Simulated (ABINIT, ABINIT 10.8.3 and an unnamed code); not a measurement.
## Do two plane-wave codes agree on CaC2 (Pnnm)?

At matched settings, how closely do two programs agree for CaC2 (Pnnm)?

Method: PBEsol and many-body steps on it, plane waves, in ABINIT 10.8.3 and the unnamed code.

Report form: the programs' logs are mostly left out.

**1. Starting point**

It takes space group Pnnm (No. 58, orthorhombic). Conventional cell: a = 4.407 Å, b = 5.904 Å, c = 3.897 Å, α = 90.00°, β = 90.00°, γ = 90.00°. Nearest to Ca lie 6 C at 2.62 Å. Nearest to C lie 1 C at 1.26 Å and 3 Ca at 2.62 Å. Farther neighbours are not listed.

Structure file:

```cif
data_structure
_symmetry_space_group_name_H-M 'P 1'
_symmetry_Int_Tables_number 1
_cell_length_a 4.4072
_cell_length_b 5.9043
_cell_length_c 3.8973
_cell_angle_alpha 90.000
_cell_angle_beta 90.000
_cell_angle_gamma 90.000
_cell_volume 101.42
loop_
_atom_site_label
_atom_site_type_symbol
_atom_site_fract_x
_atom_site_fract_y
_atom_site_fract_z
_atom_site_occupancy
Ca1 Ca 0.00000 0.00000 0.00000 1
Ca2 Ca 0.50000 0.50000 0.50000 1
C3 C 0.88666 0.56447 0.00000 1
C4 C 0.61334 0.06447 0.50000 1
C5 C 0.38666 0.93553 0.50000 1
C6 C 0.11334 0.43553 0.00000 1
```

The cell and positions are those that the Materials Project relaxed with its own functionals (PBE, PBE+U or r2SCAN), kept fixed.

**2. Empty states on the mesh, 4×2×4 mesh, 272 bands**

This step: ABINIT 10.8.3; DFT, PBEsol, plane waves, norm-conserving pseudopotentials.

The sums over transitions need many empty states on a uniform mesh; this step solves for them.

run.abi

```
acell 3*1.0 Angstrom
rprim 
  4.407233000000 0.000000000000 0.000000000000
  0.000000000000 5.904349000000 0.000000000000
  0.000000000000 0.000000000000 3.897343000000
ntypat 2
znucl 20 6
natom 6
typat 1 1 2 2 2 2
xred 
  -0.000000000000 -0.000000000000 0.000000000000
  0.500000000000 0.500000000000 0.500000000000
  0.886657000000 0.564468000000 0.000000000000
  0.613343000000 0.064468000000 0.500000000000
  0.386657000000 0.935532000000 0.500000000000
  0.113343000000 0.435532000000 0.000000000000
pp_dirpath "pseudos"
pseudos "Ca.upf, C.upf"
ecut 37
ngkpt 4 2 4
nshiftk 1
shiftk 0 0 0
kptopt 1
chksymbreak 0
iscf -2
irdden 1
istwfk *1
nband 272
nbdbuf 24
tolwfr 1e-09
nstep 60
prtvol 0
indata_prefix "in"
outdata_prefix "out"
tmpdata_prefix "tmp"
```

On the command line:

```
$ OMP_NUM_THREADS=1 mpirun -n 8 abinit run.abi > log
```

This step gave:

| Property | Result |
| --- | --- |
| gap | 2.775 eV |
| k of the valence top | 0.5, 0, 0 |
| k of the conduction bottom | 0, 0, 0 |
| least direct gap | 3.126 eV |
| k points computed | 18 |
| lowest point of the top converged band, above the valence top | 90.0678 eV |

On this mesh the gap is 2.775 eV.

The density comes from a self-consistent run that is not shown.

**3. Screening, 4×2×4 mesh, 111 bands, screening to 141.5 eV**

The RPA dielectric matrix is built and inverted for each q.

This step: RPA screening on PBEsol, plane waves, norm-conserving pseudopotentials.

Changes to run.abi since step 2:

```diff
@@ -24,10 +24,11 @@
 chksymbreak 0
-iscf -2
-irdden 1
 istwfk *1
-nband 272
-nbdbuf 24
-tolwfr 1e-09
-nstep 60
-prtvol 0
+occopt 1
+irdwfk 1
+optdriver 3
+nband 111
+ecuteps 5.2
+inclvkb 2
+awtr 1
+symchi 1
 indata_prefix "in"
```

This step gave:

```yaml
eps_infinity_with_local_fields_on_this_mesh_along_the_program_s_q_direction: 3.401
the_same_without_local_fields: 4.008
plasma_frequency: 22.12 eV
plane_waves_in_the_screening_matrix: 397
```

Local fields lower ε∞ by 15 %. On a Γ-centred mesh this coarse the value itself is usually too large, while a short band sum pulls it down.

**4. ABINIT, norm-conserving, Godby-Needs plasmon pole**

The self-energy is evaluated for the states that the input lists, and the levels follow from it, in one-shot runs by the linearised quasiparticle equation.

This step: G0W0 on PBEsol, plane waves, norm-conserving pseudopotentials.

Changes to run.abi since step 3:

```diff
@@ -27,8 +27,17 @@
 irdwfk 1
-optdriver 3
+optdriver 4
 nband 111
+gwcalctyp 0
+ecutsigx 37
+symsigma 1
+nkptgw 2
+kptgw 
+  0.5000000000 0.0000000000 0.0000000000
+  0.0000000000 0.0000000000 0.0000000000
+bdgw 
+  17 20
+  17 20
 ecuteps 5.2
-inclvkb 2
-awtr 1
-symchi 1
+irdscr 1
+ppmodel 1
 indata_prefix "in"
```

This step gave:

| Quantity | Value |
| --- | --- |
| G0W0 gap on the points computed | 4.836 eV |
| starting gap on the mesh | 2.775 eV |
| k of the valence top | 0.5, 0, 0 |
| k of the conduction bottom | 0, 0, 0 |
| Z at the valence top | 0.778 |
| Z at the conduction bottom | 0.818 |
| least direct G0W0 gap on the computed points | 5.275 eV |

The gap on the mesh goes from 2.78 eV to 4.84 eV, a correction of +2.06 eV.

**5. Screening, 4×2×4 mesh, 111 bands, screening to 141.5 eV**

This step: RPA screening on PBEsol, plane waves, norm-conserving pseudopotentials.

Changes to run.abi since step 4:

```diff
@@ -27,17 +27,14 @@
 irdwfk 1
-optdriver 4
+optdriver 3
 nband 111
-gwcalctyp 0
-ecutsigx 37
-symsigma 1
-nkptgw 2
-kptgw 
-  0.5000000000 0.0000000000 0.0000000000
-  0.0000000000 0.0000000000 0.0000000000
-bdgw 
-  17 20
-  17 20
 ecuteps 5.2
-irdscr 1
-ppmodel 1
+inclvkb 2
+awtr 1
+symchi 1
+gwcalctyp 2
+nfreqre 16
+freqremax 40 eV
+nfreqim 8
+spmeth 1
+nomegasf 120
 indata_prefix "in"
```

Numbers from this step:

| Item | Value |
| --- | --- |
| ε∞ with local fields, on this mesh, along the program's q direction | 3.410 |
| the same without local fields | 4.020 |
| plasma frequency | 22.12 eV |
| plane waves in the screening matrix | 397 |

**6. ABINIT, norm-conserving, contour deformation**

This step: G0W0 on PBEsol, plane waves, norm-conserving pseudopotentials.

Changes to run.abi since step 5:

```diff
@@ -27,14 +27,17 @@
 irdwfk 1
-optdriver 3
+optdriver 4
 nband 111
+gwcalctyp 2
+ecutsigx 37
+symsigma 1
+nkptgw 2
+kptgw 
+  0.5000000000 0.0000000000 0.0000000000
+  0.0000000000 0.0000000000 0.0000000000
+bdgw 
+  17 20
+  17 20
 ecuteps 5.2
-inclvkb 2
-awtr 1
-symchi 1
-gwcalctyp 2
-nfreqre 16
-freqremax 40 eV
-nfreqim 8
-spmeth 1
-nomegasf 120
+irdscr 1
+gwmem 01
 indata_prefix "in"
```

Numbers from this step:

- G0W0 gap on the points computed: 4.798 eV
- starting gap on the mesh: 2.775 eV
- k of the valence top: 0.5, 0, 0
- k of the conduction bottom: 0, 0, 0
- Z at the valence top: 0.752
- Z at the conduction bottom: 0.8
- least direct G0W0 gap on the computed points: 5.243 eV

Against G0W0 in ABINIT (4×2×4 mesh, 111 bands, screening to 141.5 eV, Godby-Needs plasmon pole), the gap moves by −0.038 eV.

**7. The unnamed code, norm-conserving, Godby-Needs plasmon pole**

This step: unnamed code; G0W0 on PBEsol, plane waves, norm-conserving pseudopotentials.

G0W0 replaces the xc potential by the self-energy, built once from these orbitals. Only a window of levels is corrected, while the sums run over the empty bands that the input names.

input.yaml

```yaml
crystal:
  lattice:
    - [4.407233, 0.0, 0.0]
    - [0.0, 5.904349, 0.0]
    - [0.0, 0.0, 3.897343]
  atoms:
    - { symbol: Ca, position: [0.0, 0.0, 0.0] }
    - { symbol: Ca, position: [0.5, 0.5, 0.5] }
    - { symbol: C, position: [0.886657, 0.564468, 0.0] }
    - { symbol: C, position: [0.613343, 0.064468, 0.5] }
    - { symbol: C, position: [0.386657, 0.935532, 0.5] }
    - { symbol: C, position: [0.113343, 0.435532, 0.0] }
kpoints:
  mp_grid: { grid: [4, 2, 4] }
hamiltonian:
  xc: pbesol
  pseudopotentials: { kind: nc, accuracy: standard }
scf:
  occupations: { method: fixed }
gw:
  n_empty_bands: 93
  ecut_chi: 141.5
  qp_bands: [v2, c2]
  qp_kpoints: [[0.5, 0.0, 0.0], [0.0, 0.0, 0.0]]
  screening: { model: godby_needs }
  pair_densities: pseudo
  plasmon_pole_fit_frequency: 22.1236
basis:
  ecutwfc: 1006.82
```

On the command line:

```
$ dft run input.yaml --threads 8 --pin off --max-ram 18432MiB --backend cpu --events-out ev --progress --plain --runs-dir out
```

The job ended after 20 s (8 threads; peak memory 1.3 GiB; 2.1 min of CPU time).

Numbers from this step:

```
G0W0 gap on the points computed : 4.795 eV
starting gap on the mesh        : 2.773 eV
Z at the valence top            : 0.7738
Z at the conduction bottom      : 0.8139
k of the valence top            : -0.5, 0, 0
k of the conduction bottom      : 0, 0, 0
gap by the linearised equation  : 4.809 eV
```

Against G0W0 in ABINIT (4×2×4 mesh, 111 bands, screening to 141.5 eV, Godby-Needs plasmon pole), the gap moves by −0.041 eV.

**8. The unnamed code, PAW, contour deformation**

This step: G0W0 on PBEsol, plane waves, PAW.

Changes to input.yaml since step 7:

```diff
@@ -16,3 +16,2 @@
   xc: pbesol
-  pseudopotentials: { kind: nc, accuracy: standard }
 scf:
@@ -24,6 +23,2 @@
   qp_kpoints: [[0.5, 0.0, 0.0], [0.0, 0.0, 0.0]]
-  screening: { model: godby_needs }
-  pair_densities: pseudo
-  plasmon_pole_fit_frequency: 22.1236
-basis:
-  ecutwfc: 1006.82
+  screening: { model: contour_deformation }
```

Run time: 15 s. Hardware: 8 threads; peak memory 0.66 GiB; 89 s of CPU time.

Numbers from this step:

| Property | Result |
| --- | --- |
| G0W0 gap on the points computed | 4.763 eV |
| starting gap on the mesh | 2.777 eV |
| Z at the valence top | 0.7517 |
| Z at the conduction bottom | 0.7978 |
| k of the valence top | -0.5, 0, 0 |
| k of the conduction bottom | 0, 0, 0 |
| gap by the linearised equation | 4.792 eV |

Against G0W0 in ABINIT (4×2×4 mesh, 111 bands, screening to 141.5 eV, contour deformation), the gap moves by −0.035 eV.

**9. The unnamed code, norm-conserving, contour deformation**

This step: G0W0 on PBEsol, plane waves, norm-conserving pseudopotentials.

Changes to input.yaml since step 8:

```diff
@@ -16,2 +16,3 @@
   xc: pbesol
+  pseudopotentials: { kind: nc, accuracy: standard }
 scf:
@@ -24 +25,4 @@
   screening: { model: contour_deformation }
+  pair_densities: pseudo
+basis:
+  ecutwfc: 1006.82
```

Wall time 31 s (8 threads); peak memory 1.2 GiB.

Numbers from this step:

```
G0W0 gap on the points computed : 4.757 eV
starting gap on the mesh        : 2.773 eV
k of the valence top            : -0.5, 0, 0
k of the conduction bottom      : 0, 0, 0
gap by the linearised equation  : 4.785 eV
```

Against G0W0 in ABINIT (4×2×4 mesh, 111 bands, screening to 141.5 eV, contour deformation), the gap moves by −0.041 eV.

**10. Side by side**

Times are wall times on the hardware named with each run, good to a factor of about two.

```csv
run,mesh,bands,screening cutoff (eV),DFT gap (eV),gap on the mesh (eV),direct (eV),ε∞ used,time
"ABINIT, norm-conserving, Godby-Needs plasmon pole",4×2×4,111,141.5,2.775,4.836,5.275,3.40,-
"ABINIT, norm-conserving, contour deformation",4×2×4,111,141.5,2.775,4.798,5.243,3.41,-
"unnamed code, norm-conserving, Godby-Needs plasmon pole",4×2×4,111,141.5,2.773,4.795,-,3.67,20 s
"unnamed code, PAW, contour deformation",4×2×4,111,141.5,2.777,4.763,-,3.67,15 s
"unnamed code, norm-conserving, contour deformation",4×2×4,111,141.5,2.773,4.757,-,3.67,31 s
```

**11. What came out**

| Quantity | Value |
| --- | --- |
| ABINIT, norm-conserving, Godby-Needs plasmon pole | 4.836 eV |
| ABINIT, norm-conserving, contour deformation | 4.798 eV |
| unnamed code, norm-conserving, Godby-Needs plasmon pole | 4.795 eV |
| unnamed code, PAW, contour deformation | 4.763 eV |
| unnamed code, norm-conserving, contour deformation | 4.757 eV |
| known limits | not at the basis limit; coarse k mesh |

In words: unnamed code, norm-conserving, Godby-Needs plasmon pole lies −0.041 eV from ABINIT, norm-conserving, Godby-Needs plasmon pole; the starts differ by −0.002 eV and the shifts by −0.039 eV. The unnamed code solves the quasiparticle equation for its root while ABINIT linearises it; linearised, the unnamed code gives 4.809 eV, −0.027 eV from ABINIT. The unnamed code, PAW, contour deformation lies −0.035 eV from ABINIT, norm-conserving, contour deformation; the starts differ by +0.002 eV and the shifts by −0.038 eV. The unnamed code solves the quasiparticle equation for its root while ABINIT linearises it; linearised, the unnamed code gives 4.792 eV, −0.006 eV from ABINIT. The unnamed code, norm-conserving, contour deformation lies −0.041 eV from ABINIT, norm-conserving, contour deformation; the starts differ by −0.002 eV and the shifts by −0.039 eV. The unnamed code solves the quasiparticle equation for its root while ABINIT linearises it; linearised, the unnamed code gives 4.785 eV, −0.013 eV from ABINIT. Rows with PAW differ in potentials and in the treatment of core-valence exchange; only pairs with norm-conserving files and the same frequency model test the programs themselves. The unnamed code builds its density on the GW mesh itself and its time holds the whole chain; ABINIT read a density from a denser mesh. Bands and cutoff are finite, so the gap is not at the basis limit. The miss can reach some tenths of an eV and take either sign; the mesh is an error of its own. In the G0W0 runs levels were corrected at 2 k points alone, so a gap called «on the mesh» is the least over those, and an edge elsewhere would be missed. The 4×2×4 mesh is coarse for this cell (its supercell is 12 Å along the shortest edge). The RPA ε∞ on it, from the PBEsol start, is 3.29, 3.72 and 3.99; such meshes misread the long-range screening, most where the gap is narrow.

[Paths, hosts, dates, memory and timing lines, banners, echoed tables and standing remarks are left out of the program output.]

[Logs are printed without paths, hosts, clocks, repeated set-up lines and the standing remarks that a program may print on its own settings, such as how far it seeks lower states.]

[Runs of the session that timed out or met a known fault of the program may be left out.]

[Hosts, paths, dates, database ids (printed as entryN), source tags and the programs' standing remarks are cut or masked in the printed files.]

[G0W0 gaps are taken among the corrected bands and points alone; a level outside them can change the order at an edge.]

[Where the unnamed code stands beside ABINIT at settings called matched, ABINIT's density can come from a denser mesh and the files from another edition; pairs whose starting gaps differed by over 0.03 eV were left out, so agreement reads better than it is.]
